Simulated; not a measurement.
## TiSe2 (P-3m1): electron–phonon coupling and resistivity

Wanted: the electron–phonon coupling λ, α²F(ω) and the phonon-limited resistivity of TiSe2 (P-3m1), on meshes from cheap to dear.

Program: an electronic-structure code. Level of theory: DFT PBE, scalar-relativistic, plane waves, PAW; PAW set soft_1. Results are calculated unless marked as measured.

### Step 1. The structure

Symmetry: P-3m1, No. 164, trigonal system. Conventional cell: a = 3.536 Å, b = 3.536 Å, c = 6.004 Å, α = 90.00°, β = 90.00°, γ = 120.00°. Nearest to Ti lie 6 Se at 2.55 Å. Nearest to Se lie 3 Ti at 2.55 Å. Farther neighbours and most contacts between anions are not listed.

### Step 2. Quick single point

A single point on a coarse mesh shows the starting pressure, whether the crystal is a metal and what a step costs.

Contents of input.yaml:

```yaml
crystal:
  lattice:
    - [3.536, 0.0, 0.0]
    - [-1.768, 3.0622658278, 0.0]
    - [0.0, 0.0, 6.004]
  atoms:
    - { symbol: Ti, position: [0.0, 0.0, 0.0] }
    - { symbol: Se, position: [0.3333333333, 0.6666666667, 0.2552] }
    - { symbol: Se, position: [0.6666666667, 0.3333333333, 0.7448] }
kpoints:
  mp_grid: { grid: [6, 6, 4] }
hamiltonian:
  xc: pbe
  pseudopotentials: { kind: paw, paw: { folder: soft_1 } }
scf:
  occupations: { method: gaussian, width: 0.1 }
output:
  forces: true
  stress: true
  eigenvalues: true
```

Launch:

```sh
$ dft run input.yaml --threads 16 --pin off --max-ram 92160MiB --backend cuda --events-out ev --progress --plain --runs-dir out --max-vram 78GiB
```

Numbers of over 12 decimals in the logs are rounded to 6 here.

Output:

```text
[the first part of the log is left out]
E sigma→0 (E₀):  -13441.177976 eV
Entropy (-TS):   -0.006586 eV (-2.195 meV/atom)
Fermi energy:    9.342487 eV
--- Per-component energies (eV) ---
  E_band       = -937.276756
  E_kinetic    = 501.256963
  E_local      = -6290.509370  (includes V_loc(G=0)·N_el)
  E_nonlocal   = -649.212603
  E_hartree    = 3188.297241
  E_xc         = -287.205873
  E_vxc        = -327.348237  (∫ρ·V_xc dr)
  E_paw        = -5301.153408  (= ΣΔE_a)
  E_vpaw       = -548.060494  (= ΣTr[D̂ρ^β])
  E_aug_tail   = -0.000817  (compensation charges beyond the density's cutoff)
  E_ewald      = -4602.646816
  E_smearing   = -0.006586  (= −TS)
  E_closure    = 0.000000  (closes the sum)
  Σ components = -13441.181269   (vs F -13441.181269, Δ=0.00e0)
--- Forces (eV/Å), atoms counted from 1 ---
  atom   1  Ti    -0.00000000     0.00000000     0.00000000
  atom   2  Se     0.00000000    -0.00000000     0.10003416
  atom   3  Se    -0.00000000     0.00000000    -0.10003416
  max |Σ_I F_I| component: 2.31e-18 eV/Å
--- Stress (GPa, compression-positive) ---
        0.816209       0.000000      -0.000000
        0.000000       0.816209      -0.000000
       -0.000000      -0.000000       2.711253
  P = ⅓ Tr σ = 1.4479 GPa (14.479 kbar)
--- Band table (eV; the first three rows and the last of 24) ---
  k-point 0: bands = ["-48.2527", "-37.9869", "-37.9869", "-37.9866", "-37.9866", "-37.9745", "-37.9745", "-37.9738", "-37.9738", "-37.9672", "-37.9667", "-24.4895", "-24.4744", "-24.4744", "-4.6371", "-3.2100", "3.9803", "7.0095", "7.0095", "9.5110", "9.7888", "9.7888", "9.7926", "9.7926", "9.9774", "12.6415", "12.6415"]
  k-point 1: bands = ["-48.2527", "-37.9870", "-37.9870", "-37.9865", "-37.9865", "-37.9744", "-37.9744", "-37.9739", "-37.9739", "-37.9671", "-37.9668", "-24.4896", "-24.4744", "-24.4744", "-4.4929", "-3.4454", "4.5464", "7.0367", "7.0367", "8.1569", "9.6775", "9.6775", "9.7844", "9.7844", "10.4327", "12.8041", "12.8041"]
  k-point 2: bands = ["-48.2527", "-37.9870", "-37.9870", "-37.9865", "-37.9865", "-37.9742", "-37.9742", "-37.9741", "-37.9741", "-37.9670", "-37.9669", "-24.4896", "-24.4744", "-24.4744", "-4.2425", "-3.7816", "5.5661", "6.7547", "7.0651", "7.0651", "9.5734", "9.5734", "9.7750", "9.7750", "10.5497", "12.9646", "12.9646"]
  k-point 23: bands = ["-48.2448", "-37.9862", "-37.9857", "-37.9857", "-37.9851", "-37.9746", "-37.9746", "-37.9745", "-37.9739", "-37.9659", "-37.9659", "-24.5358", "-24.5358", "-24.4668", "-2.8799", "-2.8799", "5.0474", "5.0474", "5.5166", "6.1935", "7.2483", "7.2483", "10.4396", "10.5930", "10.5930", "12.7317", "12.7317"]
```

It took 1.1 s on 1 × NVIDIA GB200 with 16 threads of Arm Neoverse V2, shared host; peak memory 1.1 GiB; 1.6 s of CPU time.

This step gave:

| Property | Result |
| --- | --- |
| pressure | 1.448 GPa |
| volume per atom | 21.67 Å³/atom |
| metallic on mesh | yes |
| gap on the k-mesh | 0 eV |

The start is at 1.4 GPa on this mesh and has no gap.

### Step 3. Relaxing cell and atoms

Lattice constant and positions set the bands and the force constants, so the cell is relaxed first.

input.yaml, as its differences from that of step 2:

```diff
@@ -10,3 +10,3 @@
 kpoints:
-  mp_grid: { grid: [6, 6, 4] }
+  mp_grid: { grid: [9, 9, 6] }
 hamiltonian:
@@ -20 +20,6 @@
   eigenvalues: true
+relax:
+  adjacent_minimum: "off"
+  f_tol: 0.005
+  max_steps: 80
+  cell: { stress_tol: 0.05 }
```

Output:

```text
[...]
Crystal: 3 atoms, lattice volume = 65.012 Å³
Basis set: ecut = 420 eV, 1287 PW (Γ), exchange–correlation on 48×48×90 points (8 copies of the dense FFT grid, shifted against one another)
Bands: 27, of which v1, the nominal top of the filled ones, is band 22 counted from 1 (21 counted from 0)
Symmetry: 12 space group operations
[...]
k-points: 62 of 486
[...]
SCF iter   1: F=—  HF=-13446.035702 eV  |F-HF|=—  |Δ(HF+E_count)|=         —  Δρ=2.06e-1  dr2=6.82e1  ethr=3.10e-3  ⟨swp⟩=4.2  Hψ=6115  notcnv=0
[...]
SCF iter   2: F=—  HF=-13441.303923 eV  |F-HF|=—  |Δ(HF+E_count)|=    4.73e0  Δρ=5.21e-2  dr2=1.77e0  ethr=3.10e-3  ⟨swp⟩=4.6  Hψ=4455  notcnv=0
[...]
SCF iter   9: F=-13441.196279 eV  HF=-13441.196279 eV  |F-HF|=2.42e-9  |Δ(HF+E_count)|=   6.06e-8  Δρ=3.29e-6  dr2=5.37e-9  ethr=2.27e-10  ⟨swp⟩=5.0  Hψ=8232  notcnv=0
SCF 1 converged in 9 iterations: F = -13441.196279 eV  dr2 = 5.37e-9
[...]
relax step   1: F+E_penalty+E_count = -13441.19627915 eV  Δ(F+E_penalty+E_count) = +0.000e0 eV  max|allowed force component| = 7.000e-2 eV/Å  Δτ_max = 0.0000 Å  P = +1.439 GPa  Ω = 65.012 Å³  (9 SCF iters, dr2 threshold 1.00e-7 eV, accepted)
[...]
Crystal: 3 atoms, lattice volume = 68.936 Å³
Basis set: ecut = 420 eV, 1299 PW (Γ), exchange–correlation on 48×48×90 points (8 copies of the dense FFT grid, shifted against one another)
[...]
SCF 2 converged in 7 iterations: F = -13441.214714 eV  dr2 = 6.56e-8
[...]
relax step   2: F+E_penalty+E_count = -13441.21471389 eV  Δ(F+E_penalty+E_count) = -1.843e-2 eV  max|allowed force component| = 9.590e-2 eV/Å  Δτ_max = 0.0696 Å  P = +0.175 GPa  Ω = 68.936 Å³  energy of the carried Pulay correction = -5.589e-4 eV  (7 SCF iters, dr2 threshold 3.00e-7 eV, accepted)
[...]
Crystal: 3 atoms, lattice volume = 70.141 Å³
[...]
SCF 3 converged in 6 iterations: F = -13441.222979 eV  dr2 = 6.34e-8
relax step   3: F+E_penalty+E_count = -13441.22297883 eV  Δ(F+E_penalty+E_count) = -8.265e-3 eV  max|allowed force component| = 7.945e-2 eV/Å  Δτ_max = 0.0183 Å  P = -0.203 GPa  Ω = 70.141 Å³  energy of the carried Pulay correction = -7.239e-4 eV  (6 SCF iters, dr2 threshold 3.00e-7 eV, accepted)
[...]
relax step   4: F+E_penalty+E_count = -13441.22486206 eV  Δ(F+E_penalty+E_count) = -1.883e-3 eV  max|allowed force component| = 2.226e-3 eV/Å  Δτ_max = 0.0286 Å  P = +0.115 GPa  Ω = 71.195 Å³  energy of the carried Pulay correction = -8.661e-4 eV  (6 SCF iters, dr2 threshold 3.00e-7 eV, accepted)
[...]
relax step   5: F+E_penalty+E_count = -13441.22510245 eV  Δ(F+E_penalty+E_count) = -2.404e-4 eV  max|allowed force component| = 8.939e-3 eV/Å  Δτ_max = 0.0141 Å  P = +0.080 GPa  Ω = 71.917 Å³  energy of the carried Pulay correction = -9.621e-4 eV  (7 SCF iters, dr2 threshold 3.73e-8 eV, accepted)
[...]
relax step   6: F+E_penalty+E_count = -13441.22510794 eV  Δ(F+E_penalty+E_count) = -5.493e-6 eV  max|allowed force component| = 1.492e-3 eV/Å  Δτ_max = 0.0035 Å  P = -0.005 GPa  Ω = 72.172 Å³  energy of the carried Pulay correction = -9.958e-4 eV  (6 SCF iters, dr2 threshold 2.15e-8 eV, accepted)
[...]
relax step   7: F+E_penalty+E_count = -13441.22648128 eV  Δ(F+E_penalty+E_count) = -1.373e-3 eV  max|allowed force component| = 1.823e-3 eV/Å  Δτ_max = 0.0000 Å  P = +0.012 GPa  Ω = 72.172 Å³  stress off target by 5.06e-2 GPa  SCF on the basis re-selected at this cell (its energy is not comparable with the rows above)  (8 SCF iters)
[...]
relax step   8: F+E_penalty+E_count = -13441.22655115 eV  Δ(F+E_penalty+E_count) = -6.987e-5 eV  max|allowed force component| = 4.411e-4 eV/Å  Δτ_max = 0.0096 Å  P = +0.010 GPa  Ω = 72.662 Å³  energy of the carried Pulay correction = -6.816e-5 eV  (7 SCF iters, dr2 threshold 6.39e-9 eV, accepted)
[...]
relax step   9: F+E_penalty+E_count = -13441.22653567 eV  Δ(F+E_penalty+E_count) = +1.548e-5 eV  max|allowed force component| = 7.325e-4 eV/Å  Δτ_max = 0.0067 Å  P = +0.005 GPa  Ω = 73.015 Å³  energy of the carried Pulay correction = -1.177e-4 eV  (8 SCF iters, accepted)
[...]
SCF iter   3: F=—  HF=-13441.226649 eV  |F-HF|=—  |Δ(HF+E_count)|=   4.63e-7  Δρ=4.28e-5  dr2=3.40e-6  ethr=9.00e-9  ⟨swp⟩=2.0  Hψ=2045  notcnv=0
SCF iter   4: F=—  HF=-13441.226648 eV  |F-HF|=—  |Δ(HF+E_count)|=   8.02e-7  Δρ=1.07e-5  dr2=1.30e-7  ethr=7.72e-9  ⟨swp⟩=1.1  Hψ=1683  notcnv=0
[...]
SCF iter   6: F=—  HF=-13441.226649 eV  |F-HF|=—  |Δ(HF+E_count)|=   5.98e-8  Δρ=1.06e-6  dr2=9.46e-10  ethr=1.82e-11  ⟨swp⟩=2.0  Hψ=1948  notcnv=0
[...]
SCF iter   8: F=-13441.226649 eV  HF=-13441.226649 eV  |F-HF|=1.82e-12  |Δ(HF+E_count)|=  1.80e-10  Δρ=2.54e-8  dr2=9.68e-13  ethr=1.00e-12  ⟨swp⟩=6.0  Hψ=7655  notcnv=0
SCF 10 converged in 8 iterations: F = -13441.226649 eV  dr2 = 9.68e-13
relax step  10: F+E_penalty+E_count = -13441.22664867 eV  Δ(F+E_penalty+E_count) = -1.130e-4 eV  max|allowed force component| = 6.977e-4 eV/Å  Δτ_max = 0.0000 Å  P = +0.003 GPa  Ω = 73.015 Å³  stress off target by 7.05e-3 GPa  SCF on the basis re-selected at this cell (its energy is not comparable with the rows above)  (8 SCF iters)
basis re-selected at this cell: Δ(F+E_penalty+E_count) = -1.130e-4 eV, ΔP = -0.002 GPa vs the last step (what re-selecting the basis moved, of the pressure what is left beyond the Pulay correction that the steps carried, after the strain that the cell walked since its last selection, with what the two solves' SCF thresholds leave and, on support functions, any second-order correction that the steps lacked; it is no m [...]
SCF converged after 8 iterations
Free energy (F): -13441.226649 eV
[...]
Internal energy: -13441.223179 eV  (E = F + TS)
E sigma→0 (E₀):  -13441.224914 eV
Entropy (-TS):   -0.003469 eV (-1.156 meV/atom)
Fermi energy:    7.632100 eV
[...]
--- Forces (eV/Å), atoms counted from 1 ---
  atom   1  Ti     0.00000000    -0.00000000     0.00000000
  atom   2  Se    -0.00000000     0.00000000     0.00069775
  atom   3  Se     0.00000000    -0.00000000    -0.00069775
  max |Σ_I F_I| component: 2.89e-19 eV/Å
--- Stress (GPa, compression-positive) ---
        0.001460       0.000000       0.000000
        0.000000       0.001460      -0.000000
        0.000000      -0.000000       0.007050
  P = ⅓ Tr σ = 0.0033 GPa (0.033 kbar)
--- Band table (eV; the first three rows and the last of 62) ---
  k-point 0: bands = [... 18 lower, 5.4792, 7.0935, 8.1306, 8.1306, 8.1554, 8.1554, 8.3242, 11.0982, ... 1 higher]
  k-point 1: bands = [... 18 lower, 5.4821, 6.6839, 8.1291, 8.1291, 8.1427, 8.1427, 8.4907, 11.1199, ... 1 higher]
  k-point 2: bands = [... 18 lower, 5.4880, 5.9773, 8.1151, 8.1151, 8.1290, 8.1290, 8.6673, 11.1633, ... 1 higher]
  k-point 61: bands = [... 18 lower, 3.8161, 4.9015, 5.5012, 5.5012, 8.7882, 9.0132, 9.0132, 10.7770, ... 1 higher]
--- Relaxed structure (8 steps of the walk, 8 accepted, 2 SCFs on fresh bases) ---
  F+E_penalty+E_count = -13441.22664867 eV   max|allowed force component| = 6.977e-4 eV/Å   (the final SCF, on the basis selected at the relaxed cell)
  cell:  # Å, volume = 73.0152 Å³
    - [3.542314, 0, 5.479698983009143e-17]
    - [-1.771157, 3.067734, -1.3699247457522886e-17]
    - [9.304330512977658e-17, 2.685928863148444e-17, 6.719059]
  atoms:
    - { symbol: Ti, position: [0, 0, 1.92618640459339e-19] }
    - { symbol: Se, position: [0.333333, 0.666667, 0.230146] }
    - { symbol: Se, position: [0.666667, 0.333333, 0.769854] }
```

Elapsed: 6.5 s, on 1 × NVIDIA GB200 with 16 threads; peak memory 1.2 GiB; 16 s of CPU time.

The steps of the relaxation:

```csv
step,energy less that of the first step (eV),largest force component (eV/Å),pressure (GPa),volume (Å³)
1,0.0000,0.0700,1.44,65.01
2,-0.0184,0.0959,0.18,68.94
3,-0.0267,0.0794,-0.20,70.14
4,-0.0286,0.0022,0.12,71.20
5,-0.0288,0.0089,0.08,71.92
6,-0.0288,0.0015,0.00,72.17
7,-0.0302,0.0018,0.01,72.17
8,-0.0303,0.0004,0.01,72.66
9,-0.0303,0.0007,0.01,73.02
10*,-0.0304,0.0007,0.00,73.02
```

Relaxation steps marked * repeat the geometry before them on a plane-wave basis chosen anew for their cell, so energy and pressure can jump there. The log counts 2 steps on a newly chosen plane-wave basis, not all of them marked here; energy and pressure can jump at such steps.

The run keeps the 12 symmetry operations that it works with, so distortions that break them were not tested.

```csv
"conventional cell, symmetrised",before,after,change
a (Å),3.536,3.542,+0.2 %
b (Å),3.536,3.542,+0.2 %
c (Å),6.004,6.719,+11.9 %
volume (Å³/atom),21.67,24.34,+12.3 %
```

The atoms that moved most (Å, as changes of fractional coordinates times the final cell):

```csv
atom,dx,dy,dz,length
Se2,0.000,0.000,-0.168,0.168
Se3,0.000,0.000,0.168,0.168
```

The relaxed structure:

```cif
data_structure
_symmetry_space_group_name_H-M 'P 1'
_symmetry_Int_Tables_number 1
_cell_length_a 3.5423
_cell_length_b 3.5423
_cell_length_c 6.7191
_cell_angle_alpha 90.000
_cell_angle_beta 90.000
_cell_angle_gamma 120.000
_cell_volume 73.02
loop_
_atom_site_label
_atom_site_type_symbol
_atom_site_fract_x
_atom_site_fract_y
_atom_site_fract_z
_atom_site_occupancy
Ti1 Ti 0.00000 0.00000 0.00000 1
Se2 Se 0.33333 0.66667 0.23015 1
Se3 Se 0.66667 0.33333 0.76985 1
```

This step gave:

* pressure: 0.003323 GPa
* volume per atom: 24.34 Å³/atom

The largest force is now 7.0e-4 eV/Å and the largest stress component 0.0070 GPa.

### Step 4. Relaxation

The cell moved far, so the relaxation is started again from the new cell to confirm it.

input.yaml, the sections that differ from step 3:

```yaml
crystal:
  lattice:
    - [3.5423144203, 0.0, 0.0]
    - [-1.7711572101, 3.0677342761, 0.0]
    - [0.0, 0.0, 6.7190592366]
  atoms:
    - { symbol: Ti, position: [0.0, 0.0, 0.0] }
    - { symbol: Se, position: [0.3333333333, 0.6666666667, 0.2301462317] }
    - { symbol: Se, position: [0.6666666667, 0.3333333333, 0.7698537683] }
# kpoints, hamiltonian, scf, output, relax: as in step 3
```

Output:

```text
[the first part of the log is left out]
  E_vxc        = -326.628147  (∫ρ·V_xc dr)
  E_paw        = -5301.027455  (= ΣΔE_a)
  E_vpaw       = -547.893365  (= ΣTr[D̂ρ^β])
  E_aug_tail   = -0.000809  (compensation charges beyond the density's cutoff)
  E_ewald      = -4143.400044
  E_smearing   = -0.003469  (= −TS)
  E_closure    = -0.000000  (closes the sum)
  Σ components = -13441.226649   (vs F -13441.226649, Δ=0.00e0)
--- Forces (eV/Å), atoms counted from 1 ---
  atom   1  Ti    -0.00000000     0.00000000     0.00000000
[...]
0.000000       0.001464      -0.000000
        0.000000      -0.000000       0.007050
  P = ⅓ Tr σ = 0.0033 GPa (0.033 kbar)
--- Band table (eV; the first three rows and the last of 62) ---
[...]
--- Relaxed structure (1 steps of the walk, 1 accepted, 1 SCFs on fresh bases) ---
[...]
cell:  # Å, volume = 73.0152 Å³
    - [3.542314, -2.886743039672662e-11, 0.0]
    - [-1.771157, 3.067734, 0.0]
    - [0.0, 0.0, 6.7190592366]
  atoms:
    - { symbol: Ti, position: [0.0, 0.0, 0.0] }
    - { symbol: Se, position: [0.333333, 0.666667, 0.230146] }
    - { symbol: Se, position: [0.666667, 0.333333, 0.769854] }
```

Elapsed: 1.8 s, on 1 × NVIDIA GB200 with 16 threads; peak memory 1.1 GiB.

Little changed from the start: no atom moved by 0.005 Å and no cell edge by 0.1 %.

This step gave:

| Property | Result |
| --- | --- |
| pressure | 0.003326 GPa |

The largest force is now 7.0e-4 eV/Å and the largest stress component 0.0071 GPa.

### Step 5. Tight relaxation

Phonons are second derivatives about the minimum, so the remaining forces must be small: the thresholds are tightened.

input.yaml, the sections that differ from step 4:

```yaml
crystal:
  lattice:
    - [3.5423144203, 0.0, 0.0]
    - [-1.7711572101, 3.0677342762, 0.0]
    - [0.0, 0.0, 6.7190592366]
  atoms:
    - { symbol: Ti, position: [0.0, 0.0, 0.0] }
    - { symbol: Se, position: [0.3333333333, 0.6666666667, 0.2301462317] }
    - { symbol: Se, position: [0.6666666667, 0.3333333333, 0.7698537683] }
kpoints:
  mp_grid: { grid: [9, 9, 4] }
scf:
  occupations: { method: methfessel_paxton, width: 0.2 }
relax:
  adjacent_minimum: "off"
  f_tol: 0.001
  max_steps: 60
  cell: { stress_tol: 0.01 }
# hamiltonian, output: as in step 4
```

Output:

```text
[the first part of the log is left out]
  E_vxc        = -326.623347  (∫ρ·V_xc dr)
  E_paw        = -5301.021288  (= ΣΔE_a)
  E_vpaw       = -547.883106  (= ΣTr[D̂ρ^β])
  E_aug_tail   = -0.000813  (compensation charges beyond the density's cutoff)
  E_ewald      = -4123.086474
  E_smearing   = 0.000455  (= −TS)
  E_closure    = -0.000000  (closes the sum)
  Σ components = -13441.224351   (vs F -13441.224351, Δ=0.00e0)
--- Forces (eV/Å), atoms counted from 1 ---
  atom   1  Ti     0.00000000     0.00000000     0.00000000
[...]
-0.000000       0.000000       0.000883
  P = ⅓ Tr σ = 0.0001 GPa (0.001 kbar)
--- Band table (eV; the first three rows and the last of 43) ---
[...]
--- Relaxed structure (5 steps of the walk, 5 accepted, 1 SCFs on fresh bases) ---
[...]
cell:  # Å, volume = 73.3264 Å³
    - [3.542846, -2.8871764015373966e-11, 5.387937582492551e-19]
    - [-1.771423, 3.068195, -2.6939687912462417e-19]
    - [1.021983581475473e-18, 0, 6.745666]
  atoms:
    - { symbol: Ti, position: [0, 0, 0] }
    - { symbol: Se, position: [0.333333, 0.666667, 0.229183] }
    - { symbol: Se, position: [0.666667, 0.333333, 0.770817] }
```

Elapsed: 3.5 s, on 1 × NVIDIA GB200 with 16 threads; peak memory 1.1 GiB.

Step by step:

```csv
step,energy less that of the first step (eV),largest force component (eV/Å),pressure (GPa),volume (Å³)
1,0.0000,0.0026,0.01,73.02
2,0.0000,0.0047,0.01,73.11
3,0.0000,0.0008,0.00,73.10
4,0.0000,0.0001,0.00,73.22
5,0.0000,0.0001,0.00,73.33
6,0.0000,0.0001,0.00,73.33
```

The log counts 1 steps on a newly chosen plane-wave basis, not all of them marked here; energy and pressure can jump at such steps.

```csv
"conventional cell, symmetrised",before,after,change
a (Å),3.542,3.543,+0.0 %
b (Å),3.542,3.543,+0.0 %
c (Å),6.719,6.746,+0.4 %
volume (Å³/atom),24.34,24.44,+0.4 %
```

Final coordinates:

```xyz
3
Lattice="3.5428 0.0000 0.0000 -1.7714 3.0682 0.0000 0.0000 0.0000 6.7457" Properties=species:S:1:pos:R:3 pbc="T T T"
Ti    0.0000    0.0000    0.0000
Se    0.0000    2.0455    1.5460
Se    1.7714    1.0227    5.1997
```

Numbers from this step:

```yaml
pressure: 6.16e-5 GPa
volume_per_atom: 24.44 Å³/atom
```

The largest force is now 8.4e-5 eV/Å and the largest stress component 8.8e-4 GPa, small enough for phonons.

[end of part 1 of 3]

[Logs are printed without paths, hosts, clocks, repeated set-up lines and the standing remarks that a program may print on its own settings, such as how far it seeks lower states.]

[Hosts, paths, dates, database ids (printed as entryN), source tags and the programs' standing remarks are cut or masked in the printed files.]
